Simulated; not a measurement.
# A hole started on one O atom in B2O3 (Cmc2_1), part 2 of 3

Question: is an added hole in B2O3 (Cmc2_1) a free carrier or a small polaron? The trial puts it on one O atom. The model is a cell of 80 host atoms; several levels of theory are compared, with their cost.

Plane-wave PAW DFT, PBEsol+U; relaxation of all atoms of a supercell at fixed charge in a uniform background; PAW set soft_1.

So far. Step 2 (Relaxation with the hole, PBEsol+U (8 eV)): Largest moments: 0.67 μB on O56, 0.02 μB on O17 and 0.02 μB on O80. The sizes of the moments in the atoms' spheres add to about 0.7 μB, shared by 1.2 atoms in effect, 99 % of it within 3.2 Å of the largest: the carrier is localised at or next to the trial site.

### 3. The states that it is compared with

Its energy has a meaning only beside the cell without the carrier and the carrier left in the undistorted cell, under the same functional.

Times on 4 threads of Arm Neoverse V1, shared host:

```
charge                     start          kind  largest moment on one atom (μB)  time
     0               ideal sites    relaxation                                -  21 s
    +1  the relaxed neutral cell  single point                             0.04  19 s
```

Distances from O56, which holds the largest moment, without and with the hole:

```
atom  without (Å)  with (Å)  change (Å)
 B12         1.37      1.54        0.17
 B73         1.37      1.54        0.17
 O17         2.41      2.34       -0.07
 O80         2.41      2.34       -0.07
```

Among the unlike neighbours of O56, the distance changes most, or as much as any, to B12, from 1.37 to 1.54 Å.

### 4. States in the gap, PBEsol+U (8 eV)

A single point on the relaxed atoms asks for the levels and how far each is spread.

qp1_M1_trap.U8/input.yaml reads:

```yaml
crystal:
  checkpoint: "../qp1_M1_trap.U8relax.run"
  host: checkpoint
total_charge: 1
basis:
  ecutwfc: 420
  xc_grid: 2
hamiltonian:
  xc: pbesol
  hubbard:
    sites: [{ species: O, l: p, u_eff: 8.0 }]
    projectors: ortho-atomic
  pseudopotentials: { kind: paw, paw: { folder: soft_1 }, xc_functional: pbe }
kpoints:
  mp_grid: { grid: [1, 1, 1] }
magnetization:
  spin_polarized: true
  initial_magnetization: 1
  spin_locking: { lock_magnetization: hard }
scf:
  occupations: { method: fixed }
  max_iter: 80
output:
  forces: true
  charged_corrections:
    epsilon: [3.12, 2.97, 3.02]
    static_epsilon: [6.34, 6.26, 6.28]
    defect_position: [0.622449, 0.377551, 0.500002]
  eigenvalues: true
  eigenstates: { localisation: true }
  populations: true
  efg: {}
  write_density: true
  write_potential: true
  volumetric_format: npy
checkpoint:
  read: "../qp1_M1_trap.U8relax.run"
  write: "../qp1_M1_trap.U8.run"
  compress: false
  write_wavefunctions: true
  write_every: 100000
```

Started as:

```console
dft run input.yaml --threads 4 --pin off --max-ram 9420MiB --backend cpu --events-out ev --progress --plain --runs-dir out
```

Numbers of over 12 decimals in the logs are rounded to 6 here.

Log:

```text
[...]
Warning: the atoms were moved onto the symmetric positions of the space group found under crystal.symmetry.tolerance 1.0e-5 (fractional; [...]
Warning: checkpoint.read: the run can stay near the saved state's solution: 78 site(s) moved relative to the saved geometry (max |Δs| = 7.355e-6 fractional); [...]
crystal.checkpoint: the structure is that of <dir>, a `relax` run, at its step 15: its result, under pbesol at a charge of 1 e; 80 atoms read, 1 with a starting moment; crystal.structure_sha256 for this input is
[...]
Crystal: 80 atoms, lattice volume = 598.197 Å³
Basis set: ecut = 420 eV, 11727 PW (Γ), exchange–correlation on 128×128×120 points (8 copies of the dense FFT grid, shifted against one another)
Bands: 272, of which v1, the nominal top of the filled ones, is band 192 counted from 1 (191 counted from 0)
Symmetry: 2 space group operations
[...]
k-points: 1
[...]
Starting moments: Σ|m| = 1 μB on 1 of 80 sites; this step starts from the density that it was given
[...]
SCF iter   1: F=—  HF=-31722.755290 eV  |F-HF|=—  |Δ(HF+E_count)|=         —  Δρ=2.46e-6 (↑2.36e-6 ↓2.46e-6)  dr2=3.76e-9  dr2_m=3.05e-8  M=1.000 μB ∫|m|=1.089 μB  β_m=0.30  ethr=7.17e-8  ⟨swp⟩=3.0  Hψ=3302  notcnv=0  defer=156
eigensolver tolerance schedule: the retry pair's looser diagonalisation over-reported the residual by 73047.95 of it (diagonalisation noise at an unbounded share of the residual, at the tolerance the schedule requests for it); [...]
[...]
atom  48  O  V_zz =   -13.144849   η = 0.2255   by run symmetry: allowed
[...]
atom  49  O  V_zz =   -13.144849   η = 0.2255   by run symmetry: allowed
[...]
atom  56  O  V_zz =   +24.684509   η = 0.8476   by run symmetry: allowed
[...]
atom  68  O  V_zz =   -13.688156   η = 0.1195   by run symmetry: allowed
[...]
atom  73  B  V_zz =    +1.041782   η = 0.1635   by run symmetry: allowed
[...]
atom  80  O  V_zz =   -13.111163   η = 0.1993   by run symmetry: allowed
[...]
F Makov-Payne    = n/a  (the rows are of the electrons' constant alone; dft place-levels tells what screens the charge)
[...]
--- Band table (eV) ---
[...]
Occupation matrices written to <dir>
--- Löwdin populations: 80 sites ---
  site symbol       q [e]    m [muB]
     0      B      2.2851    -0.0001
     1      B      2.2834    -0.0001
  [... 1 atom left out ...]
     3      B      2.2888    -0.0002
[...]
8      O      6.3659     0.0004
[...]
11      B      2.2701    -0.0222
[...]
16      O      6.3639     0.0234
[...]
47      O      6.3680     0.0030
    48      O      6.3680     0.0030
  [... 6 atoms left out ...]
    55      O      6.0684     0.9867
  [... 11 atoms left out ...]
    67      O      6.3659     0.0004
  [... 4 atoms left out ...]
    72      B      2.2701    -0.0222
  [... 6 atoms left out ...]
    79      O      6.3639     0.0234
  spilling = 0.007423 (of n_electrons = 383.000000)
[key lines of the parts left out:]
SCF converged after 3 iterations
Magnetization: 1.0000 μB (192.0000 up, 191.0000 down)
Free energy (F): -31722.756832 eV
Fermi energy:    3.423249 (↑ 3.422126, ↓ 3.423249) eV
```

The job ended after 16 s (4 threads of Arm Neoverse V1, shared host; peak memory 1.2 GiB; 61 s of CPU time).

The column dr2 measures how far the density is from self-consistency, as an energy; F and HF (Harris–Foulkes) agree once it is small.

From eigenstates.tsv, first k-point; energies on the run's zero. The participation number counts the atoms that a state is spread over, of 80; bands count from 0.

```
spin  band  energy (eV)  occupation  participation  largest share on  share
down   185        3.144        1.00            7.4               O46   0.26
down   186        3.159        1.00            6.9                O6   0.26
down   187        3.255        1.00           15.4               O36   0.19
down   188        3.319        1.00           17.5               O36   0.16
down   189        3.368        1.00           20.9               O45   0.08
down   190        3.423        1.00           15.8               O26   0.14
down   191        7.715        0.00            1.5               O56   0.81
down   192       14.365        0.00           11.0               B12   0.18
down   193       14.446        0.00           56.8               B12   0.05
down   194       14.514        0.00           52.6                B4   0.05
down   195       14.536        0.00           44.3               B14   0.05
  up   186        3.143        1.00            7.3               O46   0.26
  up   187        3.158        1.00            6.8                O6   0.26
  up   188        3.257        1.00           15.7               O36   0.19
  up   189        3.316        1.00           17.3               O36   0.16
  up   190        3.366        1.00           21.0               O45   0.08
  up   191        3.422        1.00           15.7               O26   0.14
  up   192       14.135        0.00            9.2               B12   0.20
  up   193       14.427        0.00           60.9               B12   0.04
  up   194       14.511        0.00           51.6                B4   0.05
  up   195       14.531        0.00           48.4               B12   0.05
  up   196       14.722        0.00           52.2                B4   0.04
```

Under PBEsol+U (8 eV) at the zone centre alone, the highest filled state is spin down, spread over 16 of 80 atoms, and the lowest empty one, 4.29 eV above it, is spin down, spread over 2 of 80 atoms.

Valence electrons by atom (Löwdin), nearest atoms first, with the excess over far atoms of the same element, which can also hold differences between inequivalent host sites (the log counts sites from 0):

```
atom  distance from the centre (Å)  electrons  excess
 O56                          0.19      6.068  -0.344
 B12                          1.57      2.270  -0.013
 B73                          1.58      2.270  -0.013
 O48                          2.34      6.368  -0.044
 O49                          2.34      6.368  -0.044
  O9                          2.43      6.366  -0.046
 O68                          2.43      6.366  -0.046
 O17                          2.47      6.364  -0.048
```

The largest moments in the atoms' spheres: O56 0.67, O80 0.02, O17 0.02, B73 -0.01, B12 -0.01, O48 0.00 μB.

Contact couplings A = (2/3) μ0 ge μB gN μN ρs / (2S h), for each element's most abundant magnetic isotope:

```
atom  isotope  distance from the centre (Å)  contact spin density (e/Å³)  A (MHz)
 O56      17O                          0.19                        0.470    -42.2
 B12      11B                          1.57                      -0.0724    -15.4
 B73      11B                          1.58                      -0.0724    -15.4
 O17      17O                          2.47                        0.130    -11.7
 O80      17O                          2.47                        0.130    -11.7
  O9      17O                          2.43                      -0.0122      1.1
 O68      17O                          2.43                      -0.0122      1.1
 B14      11B                          3.28                     -0.00356     -0.8
 B71      11B                          3.28                     -0.00356     -0.8
 O15      17O                          4.45                      0.00574     -0.5
```

Spin density in the ab plane at fractional z = 0.500, through the centre, with atoms of O and B within 0.45 Å of it.

Ten even steps from '0' (0.0 e/Å³) to '9' (1.4 e/Å³), each cell a mean:
```
0000000000000000000000000
0000000000000000000000000
0000000000000000000000000
0000000000000000000000000
0000000000000000000000000
0000000000000000000000000
0000000000000000000000000
0000000000000000000000000
0000000000000000000000000
0000000000000000000000000
0000000000000000000000000
0000000000000000000000000
0000000000000000000000000
0000000000000012000000000
0000000000000029600000000
0000000000000003410000000
0000000000000000000000000
0000000000000000000000000
0000000000000000000000000
0000000000000000000000000
0000000000000000000000000
0000000000000000000000000
0000000000000000000000000
0000000000000000000000000
```
Columns run along a (9.1 Å), rows up along b (9.1 Å). Atoms in or near the plane, at fractional coordinates: O at (0.04, 0.17), O at (0.33, 0.46), B at (0.48, 0.33), B at (0.16, 0.01), O at (0.11, 0.39), O at (0.04, 0.67), O at (0.33, 0.96), B at (0.49, 0.84), B at (0.16, 0.51), O at (0.11, 0.89), O at (0.54, 0.17), O at (0.83, 0.46), B at (0.00, 0.34), B at (0.66, 0.00) and more.

Valence density in the ab plane at fractional z = 0.500, through the centre, with atoms of O and B within 0.45 Å of it. It is the smooth field of the valence electrons, not physical close to the nuclei.

Ten even steps from '0' (0.0 e/Å³) to '9' (7.7 e/Å³), each cell a mean:
```
0121101453000122101254100
1365200244100256310134210
1389400011110259720001110
0136410000000125620000000
0011100000000001110000000
1100000000001100000000001
3310000000002320000000001
4520000000002541000000001
2431000000001342000000000
0121000000000012100000000
0001000000000001000000000
0000001220000000001221000
0121101453000011101254100
1365200244100145200134210
1389410012110148620001110
0136410000000024520000000
0011100000000001110000000
1100000000001100000000001
3310000000002320000000001
4520000000002541000000001
2431000000001342000000000
0111000000000011000000000
0000000000000000000000000
0000011220000000001221000
```
Columns run along a (9.1 Å), rows up along b (9.1 Å). Atoms in or near the plane, at fractional coordinates: O at (0.04, 0.17), O at (0.33, 0.46), B at (0.48, 0.33), B at (0.16, 0.01), O at (0.11, 0.39), O at (0.04, 0.67), O at (0.33, 0.96), B at (0.49, 0.84), B at (0.16, 0.51), O at (0.11, 0.89), O at (0.54, 0.17), O at (0.83, 0.46), B at (0.00, 0.34), B at (0.66, 0.00) and more.

Electrostatic potential energy in the ab plane at fractional z = 0.500, through the centre, with atoms of O and B within 0.45 Å of it. With pseudopotentials it is smooth inside the atoms' cores, unlike the true potential.

Values in eV, 13 rows by 16 columns, each cell a mean:
```
  0 -20 -23 -17 -13 -29  -9   3   0 -19 -23 -19 -14 -29  -9   3
-22 -30 -29   0   8   0  -7 -27 -22 -30 -30   0   8   0  -6 -26
-26  -6  -3   9  13  12   8 -11 -25  -5  -3   9  13  12   8 -11
-22  -5  10  13  14  13  12   3 -21  -5  10  13  14  13  12   3
-16 -23   5  11  13  13  13  10 -17 -25   2  10  12  13  13  10
  8  -9 -19  -1   8  11  12  12   8  -8 -25  -9   6  10  12  12
  7  -9 -30 -23 -16 -20   3   9   8  -2 -23 -26 -19 -20   3  10
 -9 -31 -26  -4  -1 -19 -16  -9  -4 -29 -24  -2  -1 -18 -12 -10
-31 -18 -21   2  11   9  -4 -32 -25 -15 -25  -1  10  10   3 -25
-18  -2   9  13  13  12   9  -6 -20   1   8  11  13  12  11   0
-27 -18   8  12  13  13  12   4 -28 -17   8  12  13  13  13   5
  0 -14  -2   8  12  13  13  12   0 -13  -1   8  12  13  13  12
  9  -7 -32 -15  -4  -1  11  12   9  -6 -31 -15  -4  -1  11  12
```
Columns run along a (9.1 Å; values clipped at the 3rd and 97th percentile), rows up along b (9.1 Å). Atoms in or near the plane, at fractional coordinates: O at (0.04, 0.17), O at (0.33, 0.46), B at (0.48, 0.33), B at (0.16, 0.01), O at (0.11, 0.39), O at (0.04, 0.67), O at (0.33, 0.96), B at (0.49, 0.84), B at (0.16, 0.51), O at (0.11, 0.89), O at (0.54, 0.17), O at (0.83, 0.46), B at (0.00, 0.34), B at (0.66, 0.00) and more.

Uncorrected and at zero smearing, the relaxed cell lies 1.46 eV below the carrier in the undistorted cell.

### 5. Placing the level against the band edges

A charged cell interacts with its images and has another zero of potential than the host, so place-levels corrects and aligns it with a run of the defect-free crystal.

levels.U8.yaml reads:

```yaml
host:
  run: host.U8.run
states: [qp1_M1_trap.U8.run, q0_ideal.U8.run]
geometry_from:
  qp1_M1_trap.U8.run: qp1_M1_trap.U8relax.run
  q0_ideal.U8.run: q0_ideal.U8relax.run
  host.U8.run: host.U8relax.run
chemical_potentials: {}
```

Started as:

```console
dft place-levels levels.U8.yaml -- --threads 4 --pin off --max-ram 9420MiB
```

Log:

```text
(+1/0) 1.079 eV above the valence edge, 9.652 eV under the conduction edge
formation energy of charge +1: -1.079 eV with the Fermi level at the valence edge
formation energy of charge 0: -0.000 eV with the Fermi level at the valence edge
  edges by pbesol, gap 10.731 eV; the host is sampled to repeats of 8.27 Å
  the defect's cells are sampled to repeats of 8.27 Å, like sampling
  charge +1: -31722.3791 eV with its correction of +0.378 eV, at epsilon [6.34, 6.26, 6.28], aligned at sites: -0.0158 eV, mean over 41 atomic sites at or beyond 4.13 Å from the host's site at [0.6142, 0.3858, 0.5057] by the defect at [0.6224, 0.3776, [...]
  charge +1: by its spins about the atoms it stands at 0.608 0.393 0.534, with an rms radius of about 1.4 Å (0.8 0.8 0.8 Å across the planes of the cell's vectors)
  charge 0: +0.000 eV for its dipole among its images, +0.000 omitted
  of states[0] (qp1_M1_trap.U8.run): its only k-point is the zone centre, where a defect's energies can be off by tenths of an eV or more: see "From the zone centre to a mesh" in the quickstart; stability_check_not_made
  of states[1] (q0_ideal.U8.run): its only k-point is the zone centre, where a defect's energies can be off by tenths of an eV or more: see "From the zone centre to a mesh" in the quickstart
```

It took 0.2 s on 4 threads.

Counted from the neutral cell, this state lies 1.08 eV below a free hole at the valence top.

### 6. Koopmans check

With the atoms held, the hole is filled again. If the energy is linear in the filling of the trapped state, its one-particle level equals the difference of the two total energies; the miss tells whether the cure for self-interaction is too weak or too strong.

vertical.U8.yaml reads:

```yaml
host:
  run: host.U8.run
states: [qp1_M1_trap.U8.run, q0_ideal.U8.run]
geometry_from:
  qp1_M1_trap.U8.run: qp1_M1_trap.U8relax.run
  q0_ideal.U8.run: q0_ideal.U8relax.run
  host.U8.run: host.U8relax.run
  qp1_M1_trap.U8.at_q0.run: qp1_M1_trap.U8relax.run
chemical_potentials: {}
epsilon: [3.12, 2.97, 3.02]
static_epsilon: [6.34, 6.26, 6.28]
vertical:
  - { from: qp1_M1_trap.U8.run, to: qp1_M1_trap.U8.at_q0.run, alignment: { sites: { defect_position: [0.622449, 0.377551, 0.500002] } } }
```

Started as:

```console
dft place-levels vertical.U8.yaml -- --threads 4 --pin off --max-ram 9420MiB
```

Log:

```text
[...]
(+1/0) 1.079 eV above the valence edge, 9.652 eV under the conduction edge
formation energy of charge +1: -1.079 eV with the Fermi level at the valence edge
formation energy of charge 0: -0.000 eV with the Fermi level at the valence edge
vertical +1 to 0: -7.684 eV against the conduction edge, +3.047 eV against the valence edge
  from vertical[0].from (qp1_M1_trap.U8.run) to vertical[0].to (qp1_M1_trap.U8.at_q0.run): correction +0.057 eV (with +0.000 eV of the moments' energy among images, +0.001 omitted), at epsilon [3.12, 2.97, 3.02], the first's at [6.34, 6.26, 6.28]; [...]
  one-particle level at charge +1: +3.511 eV over the valence edge, correction -0.772 eV
  of that level: its mesh has one k-point along a cell vector, or a list of points, so that it can be tenths of an eV off: output.eigenstates.nscf_kmesh removes part of the error, and two divisions an axis in kpoints.mp_grid remove most of it
  one-particle level at charge 0: +2.706 eV over the valence edge, correction +0.886 eV
[...]
edges by pbesol, gap 10.731 eV; the host is sampled to repeats of 8.27 Å
  the defect's cells are sampled to repeats of 8.27 Å, like sampling
[...]
charge +1: by its potential at epsilon [3.12, 2.97, 3.02] it stands at 0.605 0.395 0.523, with an rms radius of about 0.0 Å (0.0 0.0 0.0 Å across the planes of the cell's vectors)
  charge 0: +0.000 eV for its dipole among its images, +0.000 omitted
[...]
of vertical[0].from (qp1_M1_trap.U8.run): its only k-point is the zone centre, where a defect's energies can be off by tenths of an eV or more: see "From the zone centre to a mesh" in the quickstart; stability_check_not_made
  of vertical[0].to (qp1_M1_trap.U8.at_q0.run): its only k-point is the zone centre, where a defect's energies can be off by tenths of an eV or more: see "From the zone centre to a mesh" in the quickstart
```

It took 0.3 s on 4 threads.

For the trial state:

```
vertical level from total energies (eV)  its correction (eV)  one-particle level at charge +1 (eV)  at charge 0 (eV)
                                   3.05                 0.06                                  3.51              2.71
```

All above the valence top and corrected for the images. The level at charge +1 misses the vertical level by 0.46 eV, less than the image corrections that enter it (-0.77 eV on the one-particle level, 0.06 eV on the vertical one), so the test is rough.

(Continued in part 3 of 3.)

[Logs are printed without paths, hosts, clocks, repeated set-up lines and the standing remarks that a program may print on its own settings, such as how far it seeks lower states.]

[Hosts, paths, dates, database ids (printed as entryN), source tags and the programs' standing remarks are cut or masked in the printed files.]

[For some hosts the program warned that the k-mesh of the response run may be too coarse for force constants and the static dielectric constant; such warnings are not shown here.]
